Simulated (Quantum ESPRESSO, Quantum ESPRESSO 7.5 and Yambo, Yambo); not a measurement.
# WO3 (Pm-3m): G0W0 with Yambo, start to end

Wanted: ground state, empty states, screening and self-energy for WO3 (Pm-3m).

Main program and level: Quantum ESPRESSO 7.5 and Yambo 5.3.0; PBEsol and many-body steps on it, plane waves.

## 1. The structure

The structure is cubic, space group Pm-3m (No. 221). Conventional cell: a = 3.806 Å, b = 3.806 Å, c = 3.806 Å, α = 90.00°, β = 90.00°, γ = 90.00°. Nearest to W lie 6 O at 1.90 Å. Nearest to O lie 2 W at 1.90 Å. Farther neighbours and most contacts between anions are not listed.

Coordinates:

```cif
data_structure
_symmetry_space_group_name_H-M 'P 1'
_symmetry_Int_Tables_number 1
_cell_length_a 3.8062
_cell_length_b 3.8062
_cell_length_c 3.8062
_cell_angle_alpha 90.000
_cell_angle_beta 90.000
_cell_angle_gamma 90.000
_cell_volume 55.14
loop_
_atom_site_label
_atom_site_type_symbol
_atom_site_fract_x
_atom_site_fract_y
_atom_site_fract_z
_atom_site_occupancy
W1 W 0.00000 0.00000 0.00000 1
O2 O 0.00000 0.00000 0.50000 1
O3 O 0.00000 0.50000 0.00000 1
O4 O 0.50000 0.00000 0.00000 1
```

The cell and positions are those that the Materials Project relaxed with its own functionals (PBE, PBE+U or r2SCAN), kept fixed. Spin-orbit coupling is left out unless a step names it.

## 2. Ground state

This step: Quantum ESPRESSO 7.5; DFT, PBEsol, plane waves, norm-conserving pseudopotentials.

The ground-state density comes first.

Input file pw.in:

```
&control
  calculation = 'scf'
  prefix = 'x'
  outdir = 'o'
  pseudo_dir = 'pseudo'
/
&system
  ibrav = 0
  nat = 4
  ntyp = 2
  ecutwfc = 72.0
  nbnd = 22
  force_symmorphic = .true.
/
&electrons
  conv_thr = 1e-10
  electron_maxstep = 80
  mixing_beta = 0.5
/
ATOMIC_SPECIES
  W 183.84 W.upf
  O 15.999 O.upf
CELL_PARAMETERS angstrom
  3.8062047500 0.0000000000 0.0000000000
  0.0000000000 3.8062047500 0.0000000000
  0.0000000000 0.0000000000 3.8062047500
ATOMIC_POSITIONS crystal
  W 0.0000000000 0.0000000000 0.0000000000
  O 0.0000000000 0.0000000000 0.5000000000
  O 0.0000000000 0.5000000000 0.0000000000
  O 0.5000000000 0.0000000000 0.0000000000
K_POINTS automatic
  6 6 6 0 0 0
```

The run is started by

```bash
OMP_NUM_THREADS=1 mpirun -n 4 pw.x -nk 4 -in pw.in > pw.out
```

The program printed:

```text
Program PWSCF v.7.5 starts

     This program is part of the open-source Quantum ESPRESSO suite
     for quantum simulation of materials; please cite
         "P. Giannozzi et al., J. Phys.:Condens. Matter 21 395502 (2009);
         "P. Giannozzi et al., J. Phys.:Condens. Matter 29 465901 (2017);
         "P. Giannozzi et al., J. Chem. Phys. 152 154105 (2020);
     in publications or presentations arising from this work. More details at
     Message from routine setup:
     using ibrav=0 with symmetry is DISCOURAGED, use correct ibrav instead

     G-vector sticks info

     bravais-lattice index     =            0
     lattice parameter (alat)  =       7.1927  a.u.
     unit-cell volume          =     372.1115 (a.u.)^3
     number of atoms/cell      =            4
     number of atomic types    =            2
     number of electrons       =        32.00
     number of Kohn-Sham states=           22
     kinetic-energy cutoff     =      72.0000  Ry
     charge density cutoff     =     288.0000  Ry
     scf convergence threshold =      1.0E-10
     mixing beta               =       0.5000
     number of iterations used =            8  plain     mixing
     Exchange-correlation= PBESOL
                           (   1   4  10   8   0   0   0)

     celldm(1)=   7.192685  celldm(2)=   0.000000  celldm(3)=   0.000000
     celldm(4)=   0.000000  celldm(5)=   0.000000  celldm(6)=   0.000000

     crystal axes: (cart. coord. in units of alat)
               a(1) = (   1.000000   0.000000   0.000000 )
               a(2) = (   0.000000   1.000000   0.000000 )
               a(3) = (   0.000000   0.000000   1.000000 )

     reciprocal axes: (cart. coord. in units 2 pi/alat)
               b(1) = (  1.000000  0.000000  0.000000 )
               b(2) = (  0.000000  1.000000  0.000000 )
               b(3) = (  0.000000  0.000000  1.000000 )
     Pseudo is Norm-conserving + core correction, Zval = 14.0
     Generated using ONCVPSP code by D. R. Hamann
     Using radial grid of 1396 points,  8 beta functions with:
     Pseudo is Norm-conserving + core correction, Zval =  6.0
     Generated using ONCVPSP code by D. R. Hamann
     Using radial grid of  936 points,  5 beta functions with:
     W                14.00   183.84000     W ( 1.00)
     O                 6.00    15.99900     O ( 1.00)

     48 Sym. Ops., with inversion, found

   Cartesian axes

     site n.     atom                  positions (alat units)
         1        W      tau(   1) = (   0.0000000   0.0000000   0.0000000  )
         2        O      tau(   2) = (   0.0000000   0.0000000   0.5000000  )
         3        O      tau(   3) = (   0.0000000   0.5000000   0.0000000  )
         4        O      tau(   4) = (   0.5000000   0.0000000   0.0000000  )

     number of k points=    20
                       cart. coord. in units 2pi/alat
        k(    1) = (   0.0000000   0.0000000   0.0000000), wk =   0.0092593
        k(    2) = (   0.0000000   0.0000000   0.1666667), wk =   0.0555556
        k(    3) = (   0.0000000   0.0000000   0.3333333), wk =   0.0555556
        k(    4) = (   0.0000000   0.0000000  -0.5000000), wk =   0.0277778
        k(    5) = (   0.0000000   0.1666667   0.1666667), wk =   0.1111111
        k(    6) = (   0.0000000   0.1666667   0.3333333), wk =   0.2222222
        k(    7) = (   0.0000000   0.1666667  -0.5000000), wk =   0.1111111
        k(    8) = (   0.0000000   0.3333333   0.3333333), wk =   0.1111111
        k(    9) = (   0.0000000   0.3333333  -0.5000000), wk =   0.1111111
        k(   10) = (   0.0000000  -0.5000000  -0.5000000), wk =   0.0277778
     [... 8 further rows ...]
        k(   19) = (   0.3333333  -0.5000000  -0.5000000), wk =   0.0555556
        k(   20) = (  -0.5000000  -0.5000000  -0.5000000), wk =   0.0092593

     Dense  grid:    30839 G-vectors     FFT dimensions: (  40,  40,  40)

     Initial potential from superposition of free atoms

     starting charge      31.9995, renormalised to      32.0000
     Starting wfcs are   22 randomized atomic wfcs

     per-process dynamical memory:    28.6 Mb

     Self-consistent Calculation

     iteration #  1     ecut=    72.00 Ry     beta= 0.50

     total energy              =    -250.02275180 Ry
     estimated scf accuracy    <       1.76009403 Ry

     iteration #  2     ecut=    72.00 Ry     beta= 0.50

     total energy              =    -250.32144587 Ry
     estimated scf accuracy    <       1.97511353 Ry

     iteration #  3     ecut=    72.00 Ry     beta= 0.50

     total energy              =    -250.71828608 Ry
     estimated scf accuracy    <       0.05598013 Ry

     iteration #  4     ecut=    72.00 Ry     beta= 0.50

     total energy              =    -250.71935153 Ry
     estimated scf accuracy    <       0.01370278 Ry

     iteration #  5     ecut=    72.00 Ry     beta= 0.50

     total energy              =    -250.72283042 Ry
     estimated scf accuracy    <       0.00271810 Ry

     iteration #  6     ecut=    72.00 Ry     beta= 0.50

     total energy              =    -250.72289765 Ry
     estimated scf accuracy    <       0.00029599 Ry

     iteration #  7     ecut=    72.00 Ry     beta= 0.50

     total energy              =    -250.72300602 Ry
     estimated scf accuracy    <       0.00019338 Ry

     iteration #  8     ecut=    72.00 Ry     beta= 0.50

     total energy              =    -250.72302427 Ry
     estimated scf accuracy    <       0.00000840 Ry

     iteration #  9     ecut=    72.00 Ry     beta= 0.50

     total energy              =    -250.72302680 Ry
     estimated scf accuracy    <       0.00000088 Ry

     iteration # 10     ecut=    72.00 Ry     beta= 0.50

     total energy              =    -250.72302692 Ry
     estimated scf accuracy    <       0.00000003 Ry

     iteration # 11     ecut=    72.00 Ry     beta= 0.50

     total energy              =    -250.72302693 Ry
     estimated scf accuracy    <          4.9E-09 Ry

     iteration # 12     ecut=    72.00 Ry     beta= 0.50

     total energy              =    -250.72302693 Ry
     estimated scf accuracy    <          1.7E-10 Ry

     iteration # 13     ecut=    72.00 Ry     beta= 0.50

     End of self-consistent calculation

          k = 0.0000 0.0000 0.0000 (  3887 PWs)   bands (ev):

   -68.8568 -33.0498 -33.0498 -33.0498 -12.3875 -11.5731 -11.5731   2.8090
     2.8090   2.8090   4.7542   4.7542   4.7542   4.8787   4.8787   4.8787
     6.5158   6.5158   6.5158  11.5515  11.5515  12.7084

          k = 0.0000 0.0000 0.1667 (  3831 PWs)   bands (ev):

   -68.8566 -33.0687 -33.0489 -33.0489 -12.2664 -11.5675 -11.3648   1.8901
     2.7600   2.7600   4.0060   4.0060   4.1861   4.6785   4.8421   4.8421
     6.5296   7.6850   7.6850  11.5548  12.7028  13.3061

          k = 0.0000 0.0000 0.3333 (  3824 PWs)   bands (ev):

   -68.8563 -33.1062 -33.0471 -33.0471 -12.1295 -11.5565 -10.7422  -0.1236
     2.5385   2.5385   3.3608   3.3608   3.6426   4.5305   4.8510   4.8510
     6.5575   9.2938   9.2938  11.5614  13.8300  14.9115

          k = 0.0000 0.0000-0.5000 (  3868 PWs)   bands (ev):

     [... further k-points ...]

     highest occupied, lowest unoccupied level (ev):     5.9304    6.5158

!    total energy              =    -250.72302693 Ry
     estimated scf accuracy    <          3.3E-11 Ry

     The total energy is the sum of the following terms:
     one-electron contribution =    -122.64058618 Ry
     hartree contribution      =      73.45042987 Ry
     xc contribution           =     -57.39851317 Ry
     ewald contribution        =    -144.13435746 Ry

     convergence has been achieved in  13 iterations

     XML data file, charge density, pseudopotentials, collected wavefunctions

=------------------------------------------------------------------------------=
   JOB DONE.
=------------------------------------------------------------------------------=
```

It took 8.3 s on 4 MPI ranks of Arm Neoverse V1, shared host; peak memory 0.28 GiB.

Numbers from this step:

```yaml
total_energy: -3411.2606 eV
gap: 0.5854 eV
k_of_the_valence_top: -0.5, -0.5, -0.5
k_of_the_conduction_bottom: 0, 0, 0
least_direct_gap: 1.637 eV
```

The gap is indirect, with the least direct gap 1.05 eV higher.

## 3. Bands along the symmetry lines

Levels along a band path, at the cheap level, show where the edges lie and whether the meshes to come will hold them.

Input file pw.in:

```
&control
  calculation = 'bands'
  prefix = 'x'
  outdir = 'o'
  pseudo_dir = 'pseudo'
/
&system
  ibrav = 0
  nat = 4
  ntyp = 2
  ecutwfc = 72.0
  nbnd = 22
  force_symmorphic = .true.
/
&electrons
  conv_thr = 1e-9
  electron_maxstep = 80
  diago_full_acc = .true.
  diago_thr_init = 5e-6
/
ATOMIC_SPECIES
  W 183.84 W.upf
  O 15.999 O.upf
CELL_PARAMETERS angstrom
  3.8062047500 0.0000000000 0.0000000000
  0.0000000000 3.8062047500 0.0000000000
  0.0000000000 0.0000000000 3.8062047500
ATOMIC_POSITIONS crystal
  W 0.0000000000 0.0000000000 0.0000000000
  O 0.0000000000 0.0000000000 0.5000000000
  O 0.0000000000 0.5000000000 0.0000000000
  O 0.5000000000 0.0000000000 0.0000000000
K_POINTS crystal
  50
  0.00000000 0.00000000 0.00000000 1
  0.00000000 0.06250000 0.00000000 1
  0.00000000 0.12500000 0.00000000 1
  0.00000000 0.18750000 0.00000000 1
  0.00000000 0.25000000 0.00000000 1
  0.00000000 0.31250000 0.00000000 1
  0.00000000 0.37500000 0.00000000 1
  0.00000000 0.43750000 0.00000000 1
  0.00000000 0.50000000 0.00000000 1
  0.06250000 0.50000000 0.00000000 1
  0.12500000 0.50000000 0.00000000 1
  0.18750000 0.50000000 0.00000000 1
  0.25000000 0.50000000 0.00000000 1
  0.31250000 0.50000000 0.00000000 1
  0.37500000 0.50000000 0.00000000 1
  0.43750000 0.50000000 0.00000000 1
  0.50000000 0.50000000 0.00000000 1
  0.43750000 0.43750000 0.00000000 1
  0.37500000 0.37500000 0.00000000 1
  0.31250000 0.31250000 0.00000000 1
  0.25000000 0.25000000 0.00000000 1
  0.18750000 0.18750000 0.00000000 1
  0.12500000 0.12500000 0.00000000 1
  0.06250000 0.06250000 0.00000000 1
  0.00000000 0.00000000 0.00000000 1
  0.06250000 0.06250000 0.06250000 1
  0.12500000 0.12500000 0.12500000 1
  0.18750000 0.18750000 0.18750000 1
  0.25000000 0.25000000 0.25000000 1
  0.31250000 0.31250000 0.31250000 1
  0.37500000 0.37500000 0.37500000 1
  0.43750000 0.43750000 0.43750000 1
  0.50000000 0.50000000 0.50000000 1
  0.43750000 0.50000000 0.43750000 1
  0.37500000 0.50000000 0.37500000 1
  0.31250000 0.50000000 0.31250000 1
  0.25000000 0.50000000 0.25000000 1
  0.18750000 0.50000000 0.18750000 1
  0.12500000 0.50000000 0.12500000 1
  0.06250000 0.50000000 0.06250000 1
  0.00000000 0.50000000 0.00000000 1
  0.50000000 0.50000000 0.50000000 1
  0.50000000 0.50000000 0.43750000 1
  0.50000000 0.50000000 0.37500000 1
  0.50000000 0.50000000 0.31250000 1
  0.50000000 0.50000000 0.25000000 1
  0.50000000 0.50000000 0.18750000 1
  0.50000000 0.50000000 0.12500000 1
  0.50000000 0.50000000 0.06250000 1
  0.50000000 0.50000000 0.00000000 1
```

The program printed:

```text
[banner, memory and clock lines left out]
Program PWSCF v.7.5 starts

     Atomic positions and unit cell read from directory:
     o/x.save/

     Message from routine setup:
     using ibrav=0 with symmetry is DISCOURAGED, use correct ibrav instead

     G-vector sticks info

     bravais-lattice index     =            0
     lattice parameter (alat)  =       7.1927  a.u.
     unit-cell volume          =     372.1115 (a.u.)^3
     number of atoms/cell      =            4
     number of atomic types    =            2
     number of electrons       =        32.00
     number of Kohn-Sham states=           22
     kinetic-energy cutoff     =      72.0000  Ry
     charge density cutoff     =     288.0000  Ry
     Exchange-correlation= PBESOL
                           (   1   4  10   8   0   0   0)

     celldm(1)=   7.192685  celldm(2)=   0.000000  celldm(3)=   0.000000
     celldm(4)=   0.000000  celldm(5)=   0.000000  celldm(6)=   0.000000

     crystal axes: (cart. coord. in units of alat)
               a(1) = (   1.000000   0.000000   0.000000 )
               a(2) = (   0.000000   1.000000   0.000000 )
               a(3) = (   0.000000   0.000000   1.000000 )

     reciprocal axes: (cart. coord. in units 2 pi/alat)
               b(1) = (  1.000000  0.000000  0.000000 )
               b(2) = (  0.000000  1.000000  0.000000 )
               b(3) = (  0.000000  0.000000  1.000000 )
     Pseudo is Norm-conserving + core correction, Zval = 14.0
     Generated using ONCVPSP code by D. R. Hamann
     Using radial grid of 1396 points,  8 beta functions with:
     Pseudo is Norm-conserving + core correction, Zval =  6.0
     Generated using ONCVPSP code by D. R. Hamann
     Using radial grid of  936 points,  5 beta functions with:
     W                14.00   183.84000     W ( 1.00)
     O                 6.00    15.99900     O ( 1.00)

     48 Sym. Ops., with inversion, found

   Cartesian axes

     site n.     atom                  positions (alat units)
         1        W      tau(   1) = (   0.0000000   0.0000000   0.0000000  )
         2        O      tau(   2) = (   0.0000000   0.0000000   0.5000000  )
         3        O      tau(   3) = (   0.0000000   0.5000000   0.0000000  )
         4        O      tau(   4) = (   0.5000000   0.0000000   0.0000000  )

     number of k points=    50
                       cart. coord. in units 2pi/alat
        k(    1) = (   0.0000000   0.0000000   0.0000000), wk =   0.0400000
        k(    2) = (   0.0000000   0.0625000   0.0000000), wk =   0.0400000
        k(    3) = (   0.0000000   0.1250000   0.0000000), wk =   0.0400000
[...]
[... 38 further rows ...]
        k(   49) = (   0.5000000   0.5000000   0.0625000), wk =   0.0400000
        k(   50) = (   0.5000000   0.5000000   0.0000000), wk =   0.0400000

     Dense  grid:    30839 G-vectors     FFT dimensions: (  40,  40,  40)

     The potential is recalculated from file :
     o/x.save/charge-density

     Starting wfcs are   22 randomized atomic wfcs

     Band Structure Calculation

     End of band structure calculation

          k = 0.0000 0.0000 0.0000 (  3887 PWs)   bands (ev):

   -68.8568 -33.0498 -33.0498 -33.0498 -12.3874 -11.5730 -11.5730   2.8090
     2.8090   2.8090   4.7542   4.7542   4.7542   4.8787   4.8787   4.8787
     6.5158   6.5158   6.5158  11.5515  11.5515  12.7084

          k = 0.0000 0.0625 0.0000 (  3847 PWs)   bands (ev):

   -68.8568 -33.0527 -33.0497 -33.0497 -12.3661 -11.5722 -11.5459   2.6846
[...]
6.5179   6.7494   6.7494  11.5520  11.7777  12.7808

          k = 0.0000 0.1250 0.0000 (  3835 PWs)   bands (ev):

[...]
6.5239   7.2734   7.2734  11.5534  12.3195  13.0177

[...]
k = 0.5000 0.5000 0.0625 (  3848 PWs)   bands (ev):

[...]
10.0817  10.0817  11.4187  13.2777  16.6025  18.4645

          k = 0.5000 0.5000 0.0000 (  3836 PWs)   bands (ev):

   -68.8557 -33.1210 -33.1210 -33.0428 -11.7979 -10.2887 -10.2887  -1.2452
    -0.9355   0.4246   2.4155   2.4155   3.6802   4.0160   4.0160   5.9189
    10.0501  10.0501  11.4179  13.0154  16.6857  18.4640

     XML data file, pseudopotentials, collected wavefunctions
```

It took 5.2 s on 4 MPI ranks; peak memory 0.24 GiB.

Numbers from this step:

```yaml
gap: 0.5853 eV
k_of_the_valence_top: 0.5, 0.5, 0.5
k_of_the_conduction_bottom: 0, 0, 0
least_direct_gap: 1.637 eV
```

The gap is 0.585 eV, as in the run before at this level.

The electronic bands at the labelled points (eV, zero at the top of the highest filled band):

| point | band 13 | band 14 | band 15 | band 16 | band 17 | band 18 | band 19 | band 20 |
| --- | --- | --- | --- | --- | --- | --- | --- | --- |
| Γ | -1.18 | -1.05 | -1.05 | -1.05 | 0.59 | 0.59 | 0.59 | 5.62 |
| halfway | -2.07 | -1.33 | -1.08 | -1.08 | 0.61 | 2.60 | 2.60 | 5.63 |
| X | -2.46 | -1.47 | -1.07 | -1.07 | 0.64 | 4.10 | 4.10 | 5.63 |
| halfway | -2.05 | -1.99 | -1.67 | -0.58 | 2.63 | 4.11 | 4.63 | 6.78 |
| M | -2.25 | -1.91 | -1.91 | -0.01 | 4.12 | 4.12 | 5.49 | 7.08 |
| halfway | -1.94 | -1.75 | -1.69 | -0.75 | 2.53 | 2.70 | 3.47 | 6.59 |
| Γ | -1.18 | -1.05 | -1.05 | -1.05 | 0.59 | 0.59 | 0.59 | 5.62 |
| halfway | -3.98 | -0.91 | -0.91 | -0.62 | 3.30 | 3.58 | 3.58 | 9.21 |
| R | -5.41 | 0.00 | 0.00 | 0.00 | 5.51 | 5.51 | 5.51 | 9.14 |
| halfway | -3.97 | -0.81 | -0.79 | -0.47 | 3.50 | 4.57 | 4.72 | 9.28 |
| X | -2.46 | -1.47 | -1.07 | -1.07 | 0.64 | 4.10 | 4.10 | 5.63 |
| jump to R | -5.41 | 0.00 | 0.00 | 0.00 | 5.51 | 5.51 | 5.51 | 9.14 |
| halfway | -4.74 | -0.62 | -0.62 | -0.01 | 4.65 | 4.65 | 5.50 | 9.84 |
| M | -2.25 | -1.91 | -1.91 | -0.01 | 4.12 | 4.12 | 5.49 | 7.08 |

(Continued in part 2 of 3.)

[Paths, hosts, dates, memory and timing lines, banners, echoed tables and standing remarks are left out of the program output.]

[Logs are printed without paths, hosts, clocks, repeated set-up lines and the standing remarks that a program may print on its own settings, such as how far it seeks lower states.]

[Runs of the session that timed out or met a known fault of the program may be left out.]

[Hosts, paths, dates, database ids (printed as entryN), source tags and the programs' standing remarks are cut or masked in the printed files.]
